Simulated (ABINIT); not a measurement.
# Quasiparticle gap of Al2O3 (R-3) in ABINIT

How does a plane-wave GW calculation on Al2O3 (R-3) run from the first input to the gap?

Method: LDA and many-body steps on it, plane waves, in ABINIT 10.8.3.

### Step 1. Set-up

The structure is trigonal, space group R-3 (No. 148). The conventional cell has a = 4.798 Å, b = 4.798 Å, c = 13.388 Å, α = 90.00°, β = 90.00°, γ = 120.00°. Al has 6 O at 1.91 Å nearest. Nearest to Al lie 6 O at 1.92 Å. Al has 6 O at 1.83 to 2.00 Å nearest. Nearest to O lie 4 Al at 1.83 to 2.00 Å. Farther neighbours and most contacts between anions are not listed.

The cell and positions are those that the Materials Project relaxed with its own functionals (PBE, PBE+U or r2SCAN), kept fixed. This is not the form that Al2O3 usually takes at ambient conditions.

### Step 2. Ground state

This step: ABINIT 10.8.3; DFT, LDA, plane waves, norm-conserving pseudopotentials.

The ground-state density comes first.

Input file run.abi:

```
acell 3*1.0 Angstrom
rprim 
  2.398800013908 1.384947833785 4.462708699993
  -2.398800013908 1.384947833785 4.462708699993
  0.000000000000 -2.769895667501 4.462708700014
ntypat 2
znucl 13 8
natom 10
typat 1 1 1 1 2 2 2 2 2 2
xred 
  0.000000000000 0.000000000000 0.000000000000
  0.500000000000 0.500000000000 0.500000000000
  0.693198150000 0.693198150000 0.693198150000
  0.306801850000 0.306801850000 0.306801850000
  0.396037710000 0.107972520000 0.720361470000
  0.892027480000 0.279638530000 0.603962290000
  0.279638530000 0.603962290000 0.892027480000
  0.720361470000 0.396037710000 0.107972520000
  0.107972520000 0.720361470000 0.396037710000
  0.603962290000 0.892027480000 0.279638530000
pp_dirpath "pseudos"
pseudos "Al.upf, O.upf"
ecut 36
ngkpt 6 6 6
nshiftk 1
shiftk 0 0 0
kptopt 1
chksymbreak 0
nband 33
occopt 1
tolvrs 1e-10
nstep 60
prtwf 0
indata_prefix "in"
outdata_prefix "out"
tmpdata_prefix "tmp"
```

Command:

```console
OMP_NUM_THREADS=1 mpirun -n 4 abinit run.abi > log
```

Numbers of over 12 decimals in the logs are rounded to 6 here.

Output:

```text
.Version 10.8.3 of ABINIT. v10.8.2 released Aug 2026.

 Symmetries : space group R-3 (#148); Bravais hR (rhombohedral)
================================================================================
 Values of the parameters that define the memory need of the present run
     intxc =       0    ionmov =       0      iscf =       7    lmnmax =       6
     lnmax =       6     mgfft =      54  mpssoang =       3    mqgrid =    3001
     natom =      10  nloc_mem =       1    nspden =       1   nspinor =       1
    nsppol =       1      nsym =       6    n1xccc =    2501    ntypat =       2
    occopt =       1   xclevel =       1
-    mband =          33        mffmem =           1         mkmem =          10
       mpw =        6215          nfft =      157464          nkpt =          40
================================================================================
  Rough estimation (10% accuracy) of disk space for files :
================================================================================

--------------------------------------------------------------------------------
------------- Echo of variables that govern the present computation ------------
--------------------------------------------------------------------------------
 -outvars: echo values of preprocessed input variables --------
            acell      1.8897261259E+00  1.8897261259E+00  1.8897261259E+00 Bohr

      chksymbreak           0
             ecut      3.60000000E+01 Hartree
-          fftalg         312

              ixc       -1012
              kpt      0.00000000E+00  0.00000000E+00  0.00000000E+00
                       1.66666667E-01  0.00000000E+00  0.00000000E+00
                       3.33333333E-01  0.00000000E+00  0.00000000E+00
                       5.00000000E-01  0.00000000E+00  0.00000000E+00
                       1.66666667E-01  1.66666667E-01  0.00000000E+00
                       3.33333333E-01  1.66666667E-01  0.00000000E+00
                       5.00000000E-01  1.66666667E-01  0.00000000E+00
                      -3.33333333E-01  1.66666667E-01  0.00000000E+00
                      -1.66666667E-01  1.66666667E-01  0.00000000E+00
   [... 29 further rows ...]
                      -3.33333333E-01  5.00000000E-01  3.33333333E-01
                       5.00000000E-01  5.00000000E-01  5.00000000E-01
         kptrlatt        6    0    0      0    6    0      0    0    6
          kptrlen      5.43969007E+01
P           mkmem          10
            natom          10
            nband          33
            ngfft          54      54      54
             nkpt          40
            nstep          60
             nsym           6
           ntypat           2
              occ      2.000000  2.000000  2.000000  2.000000  2.000000  2.000000
                       2.000000  2.000000  2.000000  2.000000  2.000000  2.000000
                       2.000000  2.000000  2.000000  2.000000  2.000000  2.000000
                       2.000000  2.000000  2.000000  2.000000  2.000000  2.000000
                       0.000000  0.000000  0.000000  0.000000  0.000000  0.000000
[...]
prtwf           0
            rprim      2.3988000139E+00  1.3849478338E+00  4.4627087000E+00
[...]
spgroup         148

           tolvrs      1.00000000E-10

             xred      0.0000000000E+00  0.0000000000E+00  0.0000000000E+00
[...]
znucl       13.00000    8.00000

================================================================================

 chkinp: Checking input parameters for consistency.

================================================================================
== DATASET  1 ==================================================================
-   mpi_nproc: 4, omp_nthreads: 1 (-1 if OMP is not activated)

--- !DatasetInfo
iteration_state: {dtset: 1, }
dimensions: {natom: 10, nkpt: 40, mband: 33, nsppol: 1, nspinor: 1, nspden: 1, mpw: 6215, }
cutoff_energies: {ecut:  36.0, pawecutdg:  -1.0, }
electrons: {nelect:   4.80000000E+01, charge:   0.00000000E+00, occopt:   1.00000000E+00, tsmear:   1.00000000E-02, }

 Real(R)+Recip(G) space primitive vectors, cartesian coordinates (Bohr,Bohr^-1):
 R(1)=  4.5330751  2.6171721  8.4332972  G(1)=  0.1103004  0.0636820  0.0395259
 R(2)= -4.5330751  2.6171721  8.4332972  G(2)= -0.1103004  0.0636820  0.0395259
 R(3)=  0.0000000 -5.2343442  8.4332972  G(3)=  0.0000000 -0.1273639  0.0395259
 Unit cell volume ucvol=  6.0030761E+02 bohr^3
 Angles (23,13,12)=  5.43490362E+01  5.43490362E+01  5.43490362E+01 degrees

 getcut: wavevector=  0.0000  0.0000  0.0000  ngfft=  54  54  54
         ecut(hartree)=     36.000   => boxcut(ratio)=   2.01448

--- Pseudopotential description ------------------------------------------------
- Al Generated using ONCVPSP code by D. R. Hamann
- 13.00000   3.00000  180309                  znucl, zion, pspdat
12 -1012 2 -1 1854                            pspcod,pspxc,lmax,lloc,mmax
     nproj     2     2     2
  pspatm : epsatm=    0.57439143
         --- l  ekb(1:nproj) -->
[...]
pspatm: atomic psp has been read  and splines computed

- O Generated using ONCVPSP code by D. R. Hamann
-  8.00000   6.00000  201201                  znucl, zion, pspdat
[...]
sigma(3 3)=  2.19958188E-04  sigma(2 1)=  0.00000000E+00

--- !ResultsGS
iteration_state: {dtset: 1, }
comment   : Summary of ground state results
lattice_vectors:
- [  4.5330751,   2.6171721,   8.4332972, ]
- [ -4.5330751,   2.6171721,   8.4332972, ]
- [  0.0000000,  -5.2343442,   8.4332972, ]
lattice_lengths: [   9.92567,    9.92567,    9.92567, ]
lattice_angles: [ 54.349,  54.349,  54.349, ] # degrees, (23, 13, 12)
lattice_volume:   6.0030761E+02
convergence: {deltae: -2.117E-12, res2:  1.926E-11, residm:  4.618E-04, diffor: null, }
etotal    :  -1.09171284E+02
entropy   :   0.00000000E+00
fermie    :   1.75346571E-01
cartesian_stress_tensor: # hartree/bohr^3
- [  2.45309295E-04,   0.00000000E+00,   0.00000000E+00, ]
- [  0.00000000E+00,   2.45309295E-04,   0.00000000E+00, ]
- [  0.00000000E+00,   0.00000000E+00,   2.19958188E-04, ]
pressure_GPa:  -6.9686E+00
xred      :
- [  0.0000E+00,   0.0000E+00,   0.0000E+00, Al]
- [  5.0000E-01,   5.0000E-01,   5.0000E-01, Al]
- [  6.9320E-01,   6.9320E-01,   6.9320E-01, Al]
- [  3.0680E-01,   3.0680E-01,   3.0680E-01, Al]
- [  3.9604E-01,   1.0797E-01,   7.2036E-01,  O]
- [  8.9203E-01,   2.7964E-01,   6.0396E-01,  O]
- [  2.7964E-01,   6.0396E-01,   8.9203E-01,  O]
- [  7.2036E-01,   3.9604E-01,   1.0797E-01,  O]
- [  1.0797E-01,   7.2036E-01,   3.9604E-01,  O]
- [  6.0396E-01,   8.9203E-01,   2.7964E-01,  O]
cartesian_forces: # hartree/bohr
- [ -5.42101086E-21,   2.16840434E-20,  -0.00000000E+00, ]
- [ -5.42101086E-21,   2.16840434E-20,  -0.00000000E+00, ]
- [ -4.37127873E-21,  -1.04657473E-16,  -2.07109186E-05, ]
- [ -9.85887478E-21,   1.04707681E-16,   2.07109186E-05, ]
- [ -4.60223232E-04,   1.25328915E-03,  -2.33074524E-03, ]
- [ -1.31549186E-03,   2.28079567E-04,   2.33074524E-03, ]
- [  8.55268630E-04,   1.02520959E-03,   2.33074524E-03, ]
- [ -8.55268630E-04,  -1.02520959E-03,  -2.33074524E-03, ]
- [  1.31549186E-03,  -2.28079567E-04,  -2.33074524E-03, ]
- [  4.60223232E-04,  -1.25328915E-03,   2.33074524E-03, ]
force_length_stats: {min:   2.23514004E-20, max:   2.68605892E-03, mean:   1.61577753E-03, }

 Integrated electronic density in atomic spheres:
 ------------------------------------------------
 Atom  Sphere_radius  Integrated_density
[...]
================================================================================

 ----iterations are completed or convergence reached----

 Mean square residual over all n,k,spin=   35.309E-07; max=  46.178E-05
 reduced coordinates (array xred) for   10 atoms
[...]
0.892027480000      0.279638530000      0.603962290000
       0.279638530000      0.603962290000      0.892027480000
       0.720361470000      0.396037710000      0.107972520000
       0.107972520000      0.720361470000      0.396037710000
       0.603962290000      0.892027480000      0.279638530000
 rms dE/dt=  1.5699E-02; max dE/dt=  2.6216E-02; dE/dt below (all hartree)
    1       0.000000000000      0.000000000000      0.000000000000
    2       0.000000000000      0.000000000000      0.000000000000
    3       0.000174661333      0.000174661333      0.000174661333
    4      -0.000174661333     -0.000174661333     -0.000174661333
    5       0.018462020400      0.014289567493      0.026216014186
    6      -0.014289567493     -0.026216014186     -0.018462020400
    7      -0.026216014186     -0.018462020400     -0.014289567493
    8       0.026216014186      0.018462020400      0.014289567493
    9       0.014289567493      0.026216014186      0.018462020400
   10      -0.018462020400     -0.014289567493     -0.026216014186

 cartesian coordinates (angstrom) at end:
[...]
cartesian forces (hartree/bohr) at end:
[...]
frms,max,avg= 1.2012540E-03 2.3307452E-03   0.000E+00  0.000E+00  0.000E+00 h/b

 cartesian forces (eV/Angstrom) at end:
[...]
6     -0.067645     0.011728     0.119852
    7      0.043980     0.052718     0.119852
    8     -0.043980    -0.052718    -0.119852
    9      0.067645    -0.011728    -0.119852
   10      0.023666    -0.064447     0.119852
 frms,max,avg= 6.1770963E-02 1.1985174E-01   0.000E+00  0.000E+00  0.000E+00 e/A
 length scales=  1.889726125908  1.889726125908  1.889726125908 bohr
              =  1.000000000000  1.000000000000  1.000000000000 angstroms
 prteigrs : about to open file out_EIG
 Fermi (or HOMO) energy (hartree) =   0.17535   Average Vxc (hartree)=  -0.42567
 Eigenvalues (hartree) for nkpt=  40  k points:
 kpt#   1, nband= 33, wtk=  0.00463, kpt=  0.0000  0.0000  0.0000 (reduced coord)
  -0.52069   -0.42925   -0.41595   -0.41595   -0.41542   -0.41542   -0.06985   -0.02861
  -0.01322   -0.01322   -0.00243    0.00976    0.00976    0.06124    0.07138    0.12388
   0.12388    0.13893    0.13893    0.14704    0.14704    0.17363    0.17472    0.17472
   0.39686    0.50148    0.56696    0.59884    0.59971    0.59971    0.62220    0.63792
   0.63797
 prteigrs : prtvol=0 or 1, do not print more k-points.

--- !EnergyTerms
iteration_state     : {dtset: 1, }
comment             : Components of total free energy in Hartree
kinetic             :  7.18734521784135E+01
hartree             :  2.87191602660275E+01
xc                  : -2.99036960069564E+01
Ewald energy        : -8.44268001727451E+01
psp_core            :  3.19444872681603E+00
local_psp           : -8.34933013147134E+01
non_local_psp       : -1.51345475782125E+01
total_energy        : -1.09171283901370E+02
total_energy_eV     : -2.97070197320983E+03
band_energy         : -2.53578939264722E+00

 Cartesian components of stress tensor (hartree/bohr^3)
  sigma(1 1)=  2.45309295E-04  sigma(3 2)=  0.00000000E+00
  sigma(2 2)=  2.45309295E-04  sigma(3 1)=  0.00000000E+00
  sigma(3 3)=  2.19958188E-04  sigma(2 1)=  0.00000000E+00

-Cartesian components of stress tensor (GPa)         [Pressure= -6.9686E+00 GPa]
- sigma(1 1)=  7.21724863E+00  sigma(3 2)=  0.00000000E+00
- sigma(2 2)=  7.21724863E+00  sigma(3 1)=  0.00000000E+00
- sigma(3 3)=  6.47139333E+00  sigma(2 1)=  0.00000000E+00

== END DATASET(S) ==============================================================
================================================================================

 -outvars: echo values of variables after computation  --------
           etotal     -1.0917128390E+02
            nband          33
             nkpt          40
          spgroup         148
 [... the other variables as echoed above ...]

 Calculation completed.
```

Elapsed: 1.8 min, on 4 MPI ranks of Arm Neoverse V2, shared host; peak memory 0.5 GiB; 7.4 min of CPU time.

Numbers from this step:

* total energy: -2970.7020 eV
* gap: 6.028 eV
* k of the valence top: 0.1667, 0.1667, 0.1667
* k of the conduction bottom: 0, 0, 0
* least direct gap: 6.045 eV
* pressure: -6.969 GPa

The gap is indirect, with the least direct gap 0.017 eV higher.

The cutoff was set for levels, not for stress, so the pressure can be off by some GPa.

[end of part 1 of 3]

[Paths, hosts, dates, memory and timing lines, banners, echoed tables and standing remarks are left out of the program output.]

[Logs are printed without paths, hosts, clocks, repeated set-up lines and the standing remarks that a program may print on its own settings, such as how far it seeks lower states.]

[Runs of the session that timed out or met a known fault of the program may be left out.]

[Hosts, paths, dates, database ids (printed as entryN), source tags and the programs' standing remarks are cut or masked in the printed files.]

[G0W0 gaps are taken among the corrected bands and points alone; a level outside them can change the order at an edge.]

[Where the unnamed code stands beside ABINIT at settings called matched, ABINIT's density can come from a denser mesh and the files from another edition; pairs whose starting gaps differed by over 0.03 eV were left out, so agreement reads better than it is.]
